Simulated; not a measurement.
# V_Mg in MgS (F-43m), charge 0, part 2 of 2

Wanted: the geometry of V_Mg at charge 0 in MgS (F-43m), and the states that it brings. We take a cell of 54 host atoms with 1 Mg taken out.

Plane-wave PAW DFT, r2SCAN; relaxation and single points of a defect supercell.

So far: Set-up; Relaxing the atoms, r2SCAN.

## (3) Single point

Level of this step: plane-wave PAW DFT, r2SCAN; single point of a neutral defect supercell on the structure relaxed with r2SCAN; PAW set soft_1.

Defect states can disperse in a cell of this size, so the energy is taken again at a 2×2×2 shifted mesh, on the relaxed structure. This run also reports how far each state near the gap is spread, and the spin density at the nuclei.

The sampling is now a 2×2×2 shifted mesh.

q0_M2.point/input.yaml

```yaml
crystal:
  checkpoint: "../q0_M2.relax.run"
  host: checkpoint
basis:
  ecutwfc: 500
  xc_grid: 2
hamiltonian:
  xc: r2scan
  pseudopotentials: { kind: paw, paw: { folder: soft_1 } }
kpoints:
  mp_grid: { grid: [2, 2, 2], shift: [0.5, 0.5, 0.5] }
magnetization:
  spin_polarized: true
  initial_magnetization: 2
  spin_locking: { lock_magnetization: hard }
scf:
  occupations: { method: fermi_dirac, width: 0.01 }
  max_iter: 60
output:
  forces: true
  eigenvalues: true
  charged_corrections:
    epsilon: 4.14
    static_epsilon: 6.73
    defect_position: [0.333333, 0.666667, 0.666667]
  eigenstates: { localisation: true }
  populations: true
  efg: {}
  band_densities: [{ bands: [v1, v1] }, { bands: [c1, c1] }]
  write_density: true
  write_potential: true
  volumetric_format: npy
checkpoint:
  read: "../q0_M2.relax.run"
  write: "../q0_M2.point.run"
  compress: false
  write_wavefunctions: false
  write_every: 100000
```

Command:

```bash
$ dft run input.yaml --threads 4 --pin off --max-ram 15073MiB --backend cpu --events-out ev --progress --plain --runs-dir out
```

Numbers of over 12 decimals in the logs are rounded to 6 here.

What it wrote:

```text
[...]
crystal.checkpoint: the structure is that of <dir>, a `relax` run, at its step 11: its result, under r2scan at a charge of 0 e; 53 atoms read, 0 with a starting moment; crystal.structure_sha256 for this input is
[...]
Crystal: 53 atoms, lattice volume = 1226.153 Å³
Basis set: ecut = 500 eV, 30923 PW (Γ), exchange–correlation on 180×180×180 points (8 copies of the dense FFT grid, shifted against one another)
Bands: 265, of which v1, the nominal top of the filled ones, is band 211 counted from 1 (210 counted from 0)
Symmetry: 1 space group operations
[...]
k-points: 4 of 8 (time reversal used)
[...]
Stability of the state it starts from, as read at its close in the collinear treatment: not read, because the mixer in use, unlike msr1, does not test its closes by its own steps (another_mixer); its run was given moments
Starting moments: Σ|m| = 2 μB on 53 of 53 sites; this step starts from the density that it was given
[...]
SCF iter  20: F=-74625.558394 eV  HF=-74625.558394 eV  |F-HF|=3.35e-9  |Δ(HF+E_count)|=   1.57e-8  Δρ=2.04e-7 (↑1.24e-7 ↓2.04e-7)  dr2=1.78e-9  dr2_τ=1.45e-11  dr2_m=9.82e-11  M=2.000 μB ∫|m|=2.223 μB  ethr=7.83e-12  ⟨swp⟩=8.5  Hψ=10451  notcnv=0
SCF 1 converged in 20 iterations: F = -74625.558394 eV  dr2 = 1.78e-9
[...]
this state was not tested for a lower state beside it, because the mixer in use, unlike msr1, does not test its closes by its own steps (another_mixer; see scf.mixing.algorithm and scf.lower_state_search)
SCF converged after 20 iterations
Magnetization: 2.0000 μB (212.0000 up, 210.0000 down)
Absolute magnetization: 2.2197 μB (∫|ρ↑−ρ↓|, with the PAW one-centre terms)
[...]
Per-site moments (μB) at R_I (Å): [(-2.5949196588026555e-6, 1.009876), (1.8808418348044903e-5, 1.009677), (1.8912134462407266e-6, 1.009723), [... 50 left out ...]
Free energy (F): -74625.558394 eV
[...]
Internal energy: -74625.558385 eV  (E = F + TS)
E sigma→0 (E₀):  -74625.558389 eV
Entropy (-TS):   -0.000009 eV (-0.000 meV/atom)
Fermi energy:    3.193974 (↑ 4.892135, ↓ 3.193974) eV
[...]
--- Forces (eV/Å), atoms counted from 1 ---
  atom   1  Mg     0.02763003    -0.00044727    -0.00591493
  atom   2  S     -0.02546150    -0.01305419    -0.01112936
  [... 15 atoms left out ...]
  atom  18  S      0.02765385     0.03008909     0.03544425
  [... 2 atoms left out ...]
  atom  21  Mg    -0.09110910    -0.00250427    -0.02368495
  [... 1 atom left out ...]
  atom  23  Mg     0.13003832    -0.22174397     0.13361891
  [... 6 atoms left out ...]
  atom  30  S      0.03105915     0.03056332     0.03661276
  atom  31  Mg     0.13040496     0.13253229    -0.22387438
  [... 2 atoms left out ...]
  atom  34  S      0.03656580     0.03249379     0.03473210
  atom  35  S     -0.02928192    -0.03555792    -0.02653535
  [... 10 atoms left out ...]
  atom  46  Mg    -0.00037790    -0.02760459    -0.10155339
  [... 3 atoms left out ...]
  atom  50  Mg    -0.00605858    -0.09208863    -0.01826112
  [... 1 atom left out ...]
  atom  52  Mg    -0.22175343     0.13288871     0.13312678
  [... 1 atom left out ...]
  max |Σ_I F_I| component: 2.51e-2 eV/Å
--- PAW observables at the nuclei: V_zz in 10²¹ V/m², potentials from the cell's mean, atoms counted from 1 ---
  [... 34 lines on atoms farther from the defect left out ...]
  atom  18  S  V_zz =   +12.706738   η = 0.0024   by run symmetry: allowed
            electrostatic potential = -1629.666396 V   contact ρ = 19867.940429 e/Å³   contact ρ_s (e/Å³): all electrons +0.717081, valence +0.614675
  [... 4 lines on atoms farther from the defect left out ...]
  atom  21  Mg V_zz =    +0.569762   η = 0.3673   by run symmetry: allowed
[...]
atom  23  Mg V_zz =    -0.907853   η = 0.0546   by run symmetry: allowed
[...]
atom  30  S  V_zz =   +12.847356   η = 0.0032   by run symmetry: allowed
[...]
atom  31  Mg V_zz =    -0.907324   η = 0.0452   by run symmetry: allowed
[...]
atom  34  S  V_zz =   +12.311803   η = 0.0009   by run symmetry: allowed
[...]
atom  35  S  V_zz =    +3.888733   η = 0.0010   by run symmetry: allowed
[...]
atom  46  Mg V_zz =    +0.597480   η = 0.3349   by run symmetry: allowed
[...]
atom  50  Mg V_zz =    +0.572987   η = 0.3716   by run symmetry: allowed
[...]
atom  52  Mg V_zz =    -0.906160   η = 0.0584   by run symmetry: allowed
[...]
--- Band table (eV; the first three rows and the last of 8) ---
[...]
[... further k-points left out ...]
--- Löwdin populations: 53 sites ---
  site symbol       q [e]    m [muB]
     0     Mg      8.5653     0.0000
     1      S      7.3200     0.0001
  [... 15 atoms left out ...]
    17      S      6.9958     0.5229
  [... 2 atoms left out ...]
    20     Mg      8.5623    -0.0042
  [... 1 atom left out ...]
    22     Mg      8.5676    -0.0014
  [... 6 atoms left out ...]
    29      S      6.9929     0.5273
    30     Mg      8.5675    -0.0014
  [... 2 atoms left out ...]
    33      S      7.0039     0.5107
    34      S      7.1779     0.2033
  [... 10 atoms left out ...]
    45     Mg      8.5621    -0.0043
  [... 3 atoms left out ...]
    49     Mg      8.5623    -0.0042
  [... 1 atom left out ...]
    51     Mg      8.5676    -0.0014
  [... 1 atom left out ...]
  spilling = 0.007113 (of n_electrons = 422.000000)
--- Band densities, each state counted as filled ---
  window                                       electrons  max residual (eV)  cut levels
  bands: [v1, v1]                    1.000000 + 1.000000             1.3e-4           0
  bands: [c1, c1]                    1.000000 + 1.000000             1.5e-4           0
```

Elapsed: 7.4 min, on 4 threads of Arm Neoverse V2, shared host; peak memory 8.1 GiB.

Under r2SCAN at a 2×2×2 shifted mesh the largest force component on this structure is 0.22 eV/Å, so it isn't at rest in these settings.

From eigenstates.tsv, first k-point; energies on the run's zero. The participation number counts the atoms that a state is spread over, of 53; bands count from 0.

```
spin  band  energy (eV)  occupation  participation  largest share on  share
down   204        2.403        1.00           22.1               S41   0.09
down   205        2.435        1.00           22.7               S35   0.12
down   206        2.436        1.00           22.5               S35   0.12
down   207        2.565        1.00           21.4               S35   0.10
down   208        2.565        1.00           21.5               S35   0.10
down   209        3.107        1.00            4.4               S35   0.43
down   210        3.441        0.00            3.5               S34   0.48
down   211        3.446        0.00            3.5               S30   0.42
down   212        7.152        0.00           51.8              Mg19   0.02
down   213        7.619        0.00           48.2              Mg36   0.03
down   214        7.632        0.00           48.9               Mg9   0.03
  up   206        2.383        1.00           24.7               S35   0.11
  up   207        2.462        1.00           21.8               S30   0.12
  up   208        2.467        1.00           21.2               S34   0.14
  up   209        2.578        1.00            3.1               S35   0.56
  up   210        2.595        1.00           26.1               S35   0.08
  up   211        2.599        1.00           23.5               S34   0.11
  up   212        7.131        0.00           51.8              Mg19   0.02
  up   213        7.609        0.00           48.4              Mg36   0.03
  up   214        7.623        0.00           49.0               Mg9   0.03
  up   215        7.624        0.00           48.9               Mg9   0.03
  up   216        8.028        0.00           46.2              Mg23   0.04
```

Under r2SCAN at the first k-point of a 2×2×2 shifted mesh, the highest filled state is spin down, spread over 4 of 53 atoms, and the lowest empty one, 0.33 eV above it, is spin down, spread over 4 of 53 atoms.

Valence electrons by atom (Löwdin), nearest atoms first, with the excess over far atoms of the same element, which can also hold differences between inequivalent host sites (the log counts sites from 0):

```
atom  distance from the centre (Å)  electrons  excess
 S35                          2.30      7.178  -0.127
 S34                          2.67      7.004  -0.301
 S30                          2.69      6.993  -0.312
 S18                          2.69      6.996  -0.309
Mg52                          3.90      8.568   0.003
Mg23                          3.90      8.568   0.003
Mg31                          3.91      8.568   0.003
Mg50                          4.01      8.562  -0.002
```

The largest moments in the atoms' spheres: S30 0.33, S18 0.33, S34 0.32, S35 0.13, S41 0.05, S20 0.05 μB.

Contact couplings A = (2/3) μ0 ge μB gN μN ρs / (2S h), for each element's most abundant magnetic isotope:

```
atom  isotope  distance from the centre (Å)  contact spin density (e/Å³)  A (MHz)
 S30      33S                          2.69                        0.721     18.4
 S18      33S                          2.69                        0.717     18.2
 S34      33S                          2.67                        0.705     17.9
 S35      33S                          2.30                        0.521     13.2
 S41      33S                          6.17                        0.113      2.9
 S20      33S                          6.17                        0.112      2.8
 S49      33S                          6.17                        0.111      2.8
 S24      33S                          6.14                       0.0535      1.4
 S53      33S                          6.14                       0.0531      1.4
Mg25     25Mg                          4.03                      -0.0662      1.3
```

Spin density in the ac plane at fractional y = 0.667, through the centre, with atoms of Mg within 0.45 Å of it.

Ten even steps from '0' (-0.004 e/Å³) to '9' (0.067 e/Å³), each cell a mean:
```
0000000000000000000000000000000000
0000000000000000000000000000000000
0000000000000000000000000000000001
1001210000000001100000000000000011
1003652100012210110000000000000001
0004995210012552000000000000100000
0001575210001354200000000000000000
0000122210000012110000000000000000
0000001100000000000000000000000000
0000000000000000000000000000000000
0000000000012221000000000000000000
0000000000113664210000000000000000
0000000000013699520000000000000000
0000000000000134310000000000000000
0000000000000000000000000000000000
0000000000000000110000000000000000
0000000000000000111000000000000000
0000000000000000000000000000000000
0000000000000000000000001000000000
0000000000000010000000011100000000
0000000000000000000000001100000000
0000000000000000000000000000110000
0000000000000000000000000001111000
0000000000000000000000000000010000
```
Columns run along a (12.0 Å), rows up along c (12.0 Å). Atoms in or near the plane, at fractional coordinates: Mg at (0.00, 0.01), Mg at (0.00, 0.33), Mg at (0.00, 0.67), Mg at (0.34, 0.99), Mg at (0.33, 0.33), Mg at (0.67, 0.00), Mg at (0.67, 0.34), Mg at (0.65, 0.67).

Valence density in the ac plane at fractional y = 0.667, through the centre, with atoms of Mg within 0.45 Å of it. It is the smooth field of the valence electrons, not physical close to the nuclei.

Ten steps, logarithmic in the rise over the least value, from '0' (0 e/Å³) to '9' (21 e/Å³), each cell a mean:
```
8730000001699610000004786100000015
2210000000135310000000132100000000
1111000000011110000000011110000000
1222100000011221100000012221000000
1222210000012233210000012332110000
1122211000001233321000012233211000
3112211000000122221136631122211145
9611100000000001111148983111111169
9720000000000000000015884100000037
3310000000000000000000121000000001
1111000000000000000000011110000000
1122110000000111000000012221100000
1223221000001122110000012232210000
1123322100001222221000011233211000
4112222112542122221115641122211146
9721111114897211111116996111111159
9730000001698400000003787200000026
2310000000023200000000122100000000
1111000000001110000000011110000000
1122110000011221100000012221000000
1223221000011233210000012232210000
1123322100001223321000011233211000
5212222111442122221125631122211146
9721111113897311111127994111111159
```
Columns run along a (12.0 Å), rows up along c (12.0 Å). Atoms in or near the plane, at fractional coordinates: Mg at (0.00, 0.01), Mg at (0.00, 0.33), Mg at (0.00, 0.67), Mg at (0.34, 0.99), Mg at (0.33, 0.33), Mg at (0.67, 0.00), Mg at (0.67, 0.34), Mg at (0.65, 0.67).

Electrostatic potential energy in the ac plane at fractional y = 0.667, through the centre, with atoms of Mg within 0.45 Å of it. With pseudopotentials it is smooth inside the atoms' cores, unlike the true potential.

Ten even steps from '0' (-71 eV) to '9' (10 eV), each cell a mean:
```
1158999998400389999986202799999984
7778999999865589999999866889999998
9999999999999899999999999999999999
9999999999999999999999999999999999
9988999999999878999999999888999999
9988899999999877899888899877899888
6899999999999998899853478998998754
0489999999999999999850016899999730
0168999999999999999985114899999862
6678999999999999999998877899999998
9999999999999999999999999999999999
9999999999999999999999999999999999
9988899999999989999999999888999999
9988789998899988899988899877899888
5899889986458998899874358998999853
0379999985002799999972004899999840
0158999997300489999986202689999973
7678999999876789999999876889999998
9999999999999899999999999999999999
9999999999999999999999999999999999
9988899999999888999999999888999999
8988789998899987899988899877899888
4789899987568998899874468998999852
0279999986102699999971005899999840
```
Columns run along a (12.0 Å; values clipped at the 3rd and 97th percentile), rows up along c (12.0 Å). Atoms in or near the plane, at fractional coordinates: Mg at (0.00, 0.01), Mg at (0.00, 0.33), Mg at (0.00, 0.67), Mg at (0.34, 0.99), Mg at (0.33, 0.33), Mg at (0.67, 0.00), Mg at (0.67, 0.34), Mg at (0.65, 0.67).

From the caveats of place-levels on the r2SCAN run of this state at a 2×2×2 shifted mesh, each cut to its opening words:

- charge 0 (2 μB): its alignment with the host at atomic sites is doubtful: the mean over the far sites moves by -0.0597 eV from their farther parts to their nearer, more than [...]
- charge 0 (2 μB): flagged: stability check not made

## (4) What came out

| Item | Value |
| --- | --- |
| charge | 0 |
| total moment | 2.00 μB, locked in the input |
| energy gained in the first finished relaxation of this state as set up | 0.57 eV, from the randomly displaced start |
| largest displacement from the ideal sites | 0.24 Å |
| atoms nearest to the centre | S 2.30, S 2.67, S 2.69, S 2.69, Mg 3.90, Mg 3.90, Mg 3.91 Å |
| highest filled state at the first k-point | spin down, spread over 4 of 53 atoms |
| lowest empty state at the first k-point | 0.33 eV above it, spin down, spread over 4 of 53 atoms |
| largest moment in an atom's sphere | 0.33 μB on S30; 2 others come within a tenth of that |

**Reading.** At charge 0 the cell relaxes by 0.57 eV from its start (a figure that depends in part on that start) in its first finished relaxation; after the last one (r2SCAN) atoms stand up to 0.24 Å from the ideal sites; at the first k-point the highest filled state is spread over 4 of 53 atoms and the lowest empty one lies 0.33 eV above it. place-levels (r2SCAN) holds charge 0 at 2 μB (lowest) and 0 μB (0.33 eV over the lowest), and puts (+1/0) at 0.27 eV and (0/−1) at 0.95 eV above the valence top, with a gap of 4.14 eV. The energy fell by 0.573 eV from the randomly displaced start; against the sites as typed, S30 ends farthest off, by 0.24 Å, once the mean shift is taken out. Keep in mind: r2SCAN makes the gap too small and tends to spread out bound carriers; force components of up to 0.22 eV/Å remain in a run at the final settings.

[Logs are printed without paths, hosts, clocks, repeated set-up lines and the standing remarks that a program may print on its own settings, such as how far it seeks lower states.]

[Hosts, paths, dates, database ids (printed as entryN), source tags and the programs' standing remarks are cut or masked in the printed files.]

[A defect's name tells the site on which it was built; relaxed atoms can leave that site.]

[For some hosts the program warned that the k-mesh of the response run may be too coarse for force constants and the static dielectric constant; such warnings are not shown here.]
